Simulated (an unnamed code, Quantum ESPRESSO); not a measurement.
**KF (Pm-3m): third-order response**

Wanted: vibrational spectra of KF (Pm-3m) from linear and non-linear response.

Main program and level: Quantum ESPRESSO 8.0 development, patched; DFT LDA, scalar-relativistic, plane waves, PseudoDojo norm-conserving pseudopotentials.

### Step 1. The structure

The structure is cubic, space group Pm-3m (No. 221). The conventional cell has a = 3.259 Å, b = 3.259 Å, c = 3.259 Å, α = 90.00°, β = 90.00°, γ = 90.00°. Nearest to K lie 8 F at 2.82 Å. Nearest to F lie 8 K at 2.82 Å. Farther neighbours and most contacts between anions are not listed.

### Step 2. A probe with smearing

Before anything dear is run, a loose run with smearing shows whether this is a metal and how far the cell is from rest.

probe.in

```
&CONTROL
  calculation = 'scf'
  prefix      = 'x'
  outdir      = './tmp'
  pseudo_dir  = './pseudo'
  tprnfor     = .true.
  tstress     = .true.
  verbosity   = 'high'
/
&SYSTEM
  ibrav       = 0
  nat         = 2
  ntyp        = 2
  ecutwfc     = 84.0
  occupations = 'smearing'
  smearing    = 'gaussian'
  degauss     = 0.01
/
&ELECTRONS
  conv_thr         = 1.0d-07
  mixing_beta      = 0.7
  electron_maxstep = 100
/
ATOMIC_SPECIES
 K      39.0983  K.upf
 F      18.9984  F.upf
CELL_PARAMETERS angstrom
     3.258955000    0.000000000    0.000000000
     0.000000000    3.258955000    0.000000000
     0.000000000    0.000000000    3.258955000
ATOMIC_POSITIONS crystal
 K      0.000000000   0.000000000   0.000000000
 F      0.500000000   0.500000000   0.500000000
K_POINTS automatic
 6 6 6 0 0 0
```

Command:

```
> OMP_NUM_THREADS=1 mpirun -n 2 pw.x -nk 2 -in probe.in > probe.out
```

The program printed:

```text
[banners, grids, parts of the stress and lines that vanish by symmetry left out]
Program PWSCF v.8.0dev
     Message from routine setup:
     using ibrav=0 with symmetry is DISCOURAGED, use correct ibrav instead
[...]
kinetic-energy cutoff     =      84.0000  Ry
     charge density cutoff     =     336.0000  Ry
     scf convergence threshold =      1.0E-07
[...]
Exchange-correlation= SLA-PW-NOGX-NOGC
                           (   1   4   0   0   0   0   0)
[...]
48 Sym. Ops., with inversion, found
[...]
(     0          1          0      )
                  (     0          0          1      )
[...]
(  0.0000000  1.0000000  0.0000000 )
                  (  0.0000000  0.0000000  1.0000000 )
[...]
(     0         -1          0      )
                  (     0          0          1      )
[...]
(  0.0000000 -1.0000000  0.0000000 )
[...]
(     0          0          1      )
                  (     1          0          0      )
[...]
( -1.0000000  0.0000000  0.0000000 )
                  (  0.0000000  1.0000000  0.0000000 )
[...]
number of k points=    20  Gaussian smearing, width (Ry)=  0.0100
[...]
End of self-consistent calculation
[...]
the Fermi energy is     7.4285 ev
!    total energy              =    -109.21696194 Ry
[...]
convergence has been achieved in   7 iterations
[...]
atom    1 type  1   force =     0.00000000    0.00000000    0.00000000
     atom    2 type  2   force =     0.00000000    0.00000000    0.00000000
[...]
Total force =     0.000000     Total SCF correction =     0.000000
[...]
total   stress  (Ry/bohr**3)                   (kbar)     P=      -58.40
[...]
XML data file, charge density, pseudopotentials, collected wavefunctions

   JOB DONE.
```

Elapsed: 4.1 s, on 2 MPI ranks of Intel Xeon Platinum 8488C (Sapphire Rapids), shared host; 7.6 s of CPU time.

This step gave:

- volume per atom: 17.31 Å³
- pressure: -5.84 GPa
- gap on the k-mesh: 5.936 eV

A gap of 5.9 eV opens on this mesh, so the crystal is taken as an insulator; the start stands at -5.8 GPa.

### Step 3. Relaxing the cell and atoms

The relaxation runs at a cutoff a fifth above that of the response, since stress converges more slowly with the basis than frequencies do. Forces and stress are brought to rest with tight thresholds.

relax.in

```
&CONTROL
  calculation   = 'vc-relax'
  prefix        = 'x'
  outdir        = './tmp'
  pseudo_dir    = './pseudo'
  tprnfor       = .true.
  tstress       = .true.
  forc_conv_thr = 2.0d-05
  etot_conv_thr = 1.0d-07
  nstep         = 40
/
&SYSTEM
  ibrav       = 0
  nat         = 2
  ntyp        = 2
  ecutwfc     = 101
  occupations = 'fixed'
  nbnd        = 10
/
&ELECTRONS
  conv_thr         = 1.0d-11
  mixing_beta      = 0.7
  electron_maxstep = 100
/
&IONS
/
&CELL
  press_conv_thr = 0.2
/
ATOMIC_SPECIES
 K      39.0983  K.upf
 F      18.9984  F.upf
CELL_PARAMETERS angstrom
     3.258955000    0.000000000    0.000000000
     0.000000000    3.258955000    0.000000000
     0.000000000    0.000000000    3.258955000
ATOMIC_POSITIONS crystal
 K      0.000000000   0.000000000   0.000000000
 F      0.500000000   0.500000000   0.500000000
K_POINTS automatic
 6 6 6 0 0 0
```

Command:

```
> OMP_NUM_THREADS=1 mpirun -n 2 pw.x -nk 2 -in relax.in > relax.out
```

The program printed:

```text
[banners, grids, parts of the stress and lines that vanish by symmetry left out]
[banner, memory and clock lines left out]
Program PWSCF v.8.0dev

[...]
kinetic-energy cutoff     =     101.0000  Ry
     charge density cutoff     =     404.0000  Ry
     scf convergence threshold =      1.0E-11
[...]
energy convergence thresh.=      1.0E-07
     force convergence thresh. =      2.0E-05
     press convergence thresh. =      2.0E-01
     Exchange-correlation= SLA-PW-NOGX-NOGC
                           (   1   4   0   0   0   0   0)
[...]
48 Sym. Ops., with inversion, found
[...]
number of k points=    20
[...]
End of self-consistent calculation
[...]
highest occupied, lowest unoccupied level (ev):     2.3023    8.2387
!    total energy              =    -109.21698858 Ry
[...]
convergence has been achieved in  11 iterations
[...]
atom    1 type  1   force =     0.00000000    0.00000000    0.00000000
     atom    2 type  2   force =     0.00000000    0.00000000    0.00000000
     Total force =     0.000000     Total SCF correction =     0.000000
[...]
total   stress  (Ry/bohr**3)                   (kbar)     P=      -58.15
[...]
number of bfgs steps    =   0
[...]
CELL_PARAMETERS (angstrom)
[...]
ATOMIC_POSITIONS (crystal)
K                0.0000000000        0.0000000000        0.0000000000
F                0.5000000000        0.5000000000        0.5000000000
[...]
New effective cutoffs (rho, wfc):  411.97  103.02
[...]
End of self-consistent calculation
[...]
highest occupied, lowest unoccupied level (ev):     2.5401    8.6840
!    total energy              =    -109.21955164 Ry
[...]
convergence has been achieved in   7 iterations
[...]
atom    1 type  1   force =     0.00000000    0.00000000    0.00000000
     atom    2 type  2   force =     0.00000000    0.00000000    0.00000000
     Total force =     0.000000     Total SCF correction =     0.000000
[...]
total   stress  (Ry/bohr**3)                   (kbar)     P=      -51.57
[...]
number of bfgs steps    =   1
[...]
WARNING: bfgs curvature condition failed, Theta= 0.920
[...]
CELL_PARAMETERS (angstrom)
[...]
ATOMIC_POSITIONS (crystal)
K                0.0000000000        0.0000000000        0.0000000000
F                0.5000000000        0.5000000000        0.5000000000
[...]
New effective cutoffs (rho, wfc):  424.59  106.18
[...]
End of self-consistent calculation
[...]
highest occupied, lowest unoccupied level (ev):     2.9185    9.3977
!    total energy              =    -109.22265968 Ry
[...]
convergence has been achieved in  10 iterations
[...]
atom    1 type  1   force =     0.00000000    0.00000000    0.00000000
     atom    2 type  2   force =     0.00000000    0.00000000    0.00000000
     Total force =     0.000000     Total SCF correction =     0.000000
[...]
total   stress  (Ry/bohr**3)                   (kbar)     P=      -38.91
[...]
number of bfgs steps    =   2
[...]
CELL_PARAMETERS (angstrom)
[...]
ATOMIC_POSITIONS (crystal)
[...]
New effective cutoffs (rho, wfc):  444.63  111.19
[...]
End of self-consistent calculation
[...]
highest occupied, lowest unoccupied level (ev):     3.5383   10.5814
!    total energy              =    -109.22526373 Ry
[...]
convergence has been achieved in   9 iterations
[...]
atom    1 type  1   force =     0.00000000    0.00000000    0.00000000
     atom    2 type  2   force =     0.00000000    0.00000000    0.00000000
     Total force =     0.000000     Total SCF correction =     0.000000
[...]
total   stress  (Ry/bohr**3)                   (kbar)     P=      -11.98
[...]
number of bfgs steps    =   3
[...]
CELL_PARAMETERS (angstrom)
[...]
ATOMIC_POSITIONS (crystal)
[...]
New effective cutoffs (rho, wfc):  453.40  113.38
[...]
End of self-consistent calculation
[...]
highest occupied, lowest unoccupied level (ev):     3.8187   11.1185
!    total energy              =    -109.22545593 Ry
[...]
convergence has been achieved in   9 iterations
[...]
atom    1 type  1   force =     0.00000000    0.00000000    0.00000000
     atom    2 type  2   force =     0.00000000    0.00000000    0.00000000
     Total force =     0.000000     Total SCF correction =     0.000000
[...]
total   stress  (Ry/bohr**3)                   (kbar)     P=        2.74
[...]
number of bfgs steps    =   4
[...]
CELL_PARAMETERS (angstrom)
[...]
ATOMIC_POSITIONS (crystal)
[...]
New effective cutoffs (rho, wfc):  451.78  112.98
[...]
End of self-consistent calculation
[...]
highest occupied, lowest unoccupied level (ev):     3.7647   11.0182
!    total energy              =    -109.22546526 Ry
[...]
convergence has been achieved in   8 iterations
[...]
atom    1 type  1   force =     0.00000000    0.00000000    0.00000000
     atom    2 type  2   force =     0.00000000    0.00000000    0.00000000
     Total force =     0.000000     Total SCF correction =     0.000000
[...]
total   stress  (Ry/bohr**3)                   (kbar)     P=       -0.13
[...]
number of bfgs steps    =   5
[...]
CELL_PARAMETERS (angstrom)
[...]
ATOMIC_POSITIONS (crystal)
[...]
New effective cutoffs (rho, wfc):  451.86  113.00
[...]
End of self-consistent calculation
[...]
highest occupied, lowest unoccupied level (ev):     3.7671   11.0229
!    total energy              =    -109.22546528 Ry
[...]
convergence has been achieved in   6 iterations
[...]
atom    1 type  1   force =     0.00000000    0.00000000    0.00000000
     atom    2 type  2   force =     0.00000000    0.00000000    0.00000000
     Total force =     0.000000     Total SCF correction =     0.000000
[...]
total   stress  (Ry/bohr**3)                   (kbar)     P=       -0.00
[...]
bfgs converged in   7 scf cycles and   6 bfgs steps
[...]
End of BFGS Geometry Optimization
     Final enthalpy           =    -109.2254652783 Ry
     File ./tmp/x.bfgs deleted, as requested
[...]
CELL_PARAMETERS (angstrom)
[...]
ATOMIC_POSITIONS (crystal)
K                0.0000000000        0.0000000000        0.0000000000
F                0.5000000000        0.5000000000        0.5000000000
[...]
Final scf calculation at the relaxed structure.
[...]
kinetic-energy cutoff     =     101.0000  Ry
     charge density cutoff     =     404.0000  Ry
     scf convergence threshold =      1.0E-13
[...]
press convergence thresh. =      2.0E-01
     Exchange-correlation= SLA-PW-NOGX-NOGC
                           (   1   4   0   0   0   0   0)
[...]
48 Sym. Ops., with inversion, found
[...]
number of k points=    20
[...]
End of self-consistent calculation
[...]
highest occupied, lowest unoccupied level (ev):     3.7671   11.0229
!    total energy              =    -109.22545889 Ry
[...]
convergence has been achieved in  13 iterations
[...]
atom    1 type  1   force =     0.00000000    0.00000000    0.00000000
     atom    2 type  2   force =     0.00000000    0.00000000    0.00000000
     Total force =     0.000000     Total SCF correction =     0.000000
[...]
total   stress  (Ry/bohr**3)                   (kbar)     P=       -0.06
[...]
XML data file, charge density, pseudopotentials, collected wavefunctions
```

Elapsed: 34 s, on 2 MPI ranks; 68 s of CPU time.

The steps of the relaxation:

| step | energy less that of the first step (eV) | largest force (eV/Å) | pressure (GPa) | volume (Å³) |
| --- | --- | --- | --- | --- |
| 1 | 0.0000 | 0.0000 | -5.81 | 34.61 |
| 2 | -0.0349 | 0.0000 | -5.16 | 33.60 |
| 3 | -0.0772 | 0.0000 | -3.89 | 32.11 |
| 4 | -0.1126 | 0.0000 | -1.20 | 29.96 |
| 5 | -0.1152 | 0.0000 | 0.27 | 29.10 |
| 6 | -0.1153 | 0.0000 | -0.01 | 29.26 |
| 7 | -0.1153 | 0.0000 | 0.00 | 29.25 |
| 8 | -0.1152 | 0.0000 | -0.01 | 29.25 |

| conventional cell, symmetrised | before | after | change |
| --- | --- | --- | --- |
| a (Å) | 3.259 | 3.081 | -5.5 % |
| b (Å) | 3.259 | 3.081 | -5.5 % |
| c (Å) | 3.259 | 3.081 | -5.5 % |
| volume (Å³/atom) | 17.31 | 14.62 | -15.5 % |

The relaxed structure:

```
CELL_PARAMETERS angstrom
3.08104 0.00000 0.00000
0.00000 3.08104 0.00000
0.00000 0.00000 3.08104
ATOMIC_POSITIONS crystal
K 0.00000 0.00000 0.00000
F 0.50000 0.50000 0.50000
```

The last row of the table of steps is pw.x's closing run on a basis chosen anew for the final cell, so its energy can jump.

This step gave:

```
volume per atom   : 14.62 Å³
pressure          : -0.006000 GPa
gap on the k-mesh : 7.256 eV
```

The volume changes by -15.5 % from the cell with which this run began.

### Step 4. Ground state

Perturbation theory inherits every error of the wavefunctions, so the threshold is set near the limit of the arithmetic. With a gap, occupations are fixed, which also allows the response to an electric field.

scf.in

```
&CONTROL
  calculation = 'scf'
  prefix      = 'x'
  outdir      = './tmp'
  pseudo_dir  = './pseudo'
  tprnfor     = .true.
  tstress     = .true.
/
&SYSTEM
  ibrav       = 0
  nat         = 2
  ntyp        = 2
  ecutwfc     = 84.0
  occupations = 'fixed'
  nbnd        = 10
/
&ELECTRONS
  conv_thr         = 1.0d-12
  mixing_beta      = 0.7
  electron_maxstep = 100
/
ATOMIC_SPECIES
 K      39.0983  K.upf
 F      18.9984  F.upf
CELL_PARAMETERS angstrom
     3.081038522    0.000000000    0.000000000
     0.000000000    3.081038522    0.000000000
     0.000000000    0.000000000    3.081038522
ATOMIC_POSITIONS crystal
 K      0.000000000   0.000000000   0.000000000
 F      0.500000000   0.500000000   0.500000000
K_POINTS automatic
 8 8 8 0 0 0
```

Command:

```
> OMP_NUM_THREADS=1 mpirun -n 2 pw.x -nk 2 -in scf.in > scf.out
```

The program printed:

```text
[banners, grids, parts of the stress and lines that vanish by symmetry left out]
[banner, memory and clock lines left out]
Program PWSCF v.8.0dev

[...]
kinetic-energy cutoff     =      84.0000  Ry
     charge density cutoff     =     336.0000  Ry
     scf convergence threshold =      1.0E-12
[...]
Exchange-correlation= SLA-PW-NOGX-NOGC
                           (   1   4   0   0   0   0   0)
[...]
48 Sym. Ops., with inversion, found
[...]
number of k points=    35
[...]
c_bands: 1 eigenvalues not converged on the other pools
[...]
End of self-consistent calculation
[...]
highest occupied, lowest unoccupied level (ev):     3.7671   11.0229
!    total energy              =    -109.22543247 Ry
[...]
convergence has been achieved in  12 iterations
[...]
atom    1 type  1   force =     0.00000000    0.00000000    0.00000000
     atom    2 type  2   force =     0.00000000    0.00000000    0.00000000
     Total force =     0.000000     Total SCF correction =     0.000000
[...]
total   stress  (Ry/bohr**3)                   (kbar)     P=       -0.10
[...]
XML data file, charge density, pseudopotentials, collected wavefunctions
```

It took 7.3 s on 2 MPI ranks; 14 s of CPU time.

Numbers from this step:

* pressure: -0.01 GPa

The cell stands at -0.01 GPa, close enough for phonons.

(Part 1 of 3 ends here.)

[Host names and launcher messages were left out of these logs when they were recorded.]

[Logs are printed without paths, hosts, clocks, repeated set-up lines and the standing remarks that a program may print on its own settings, such as how far it seeks lower states.]

[Hosts, paths, dates, database ids (printed as entryN), source tags and the programs' standing remarks are cut or masked in the printed files.]
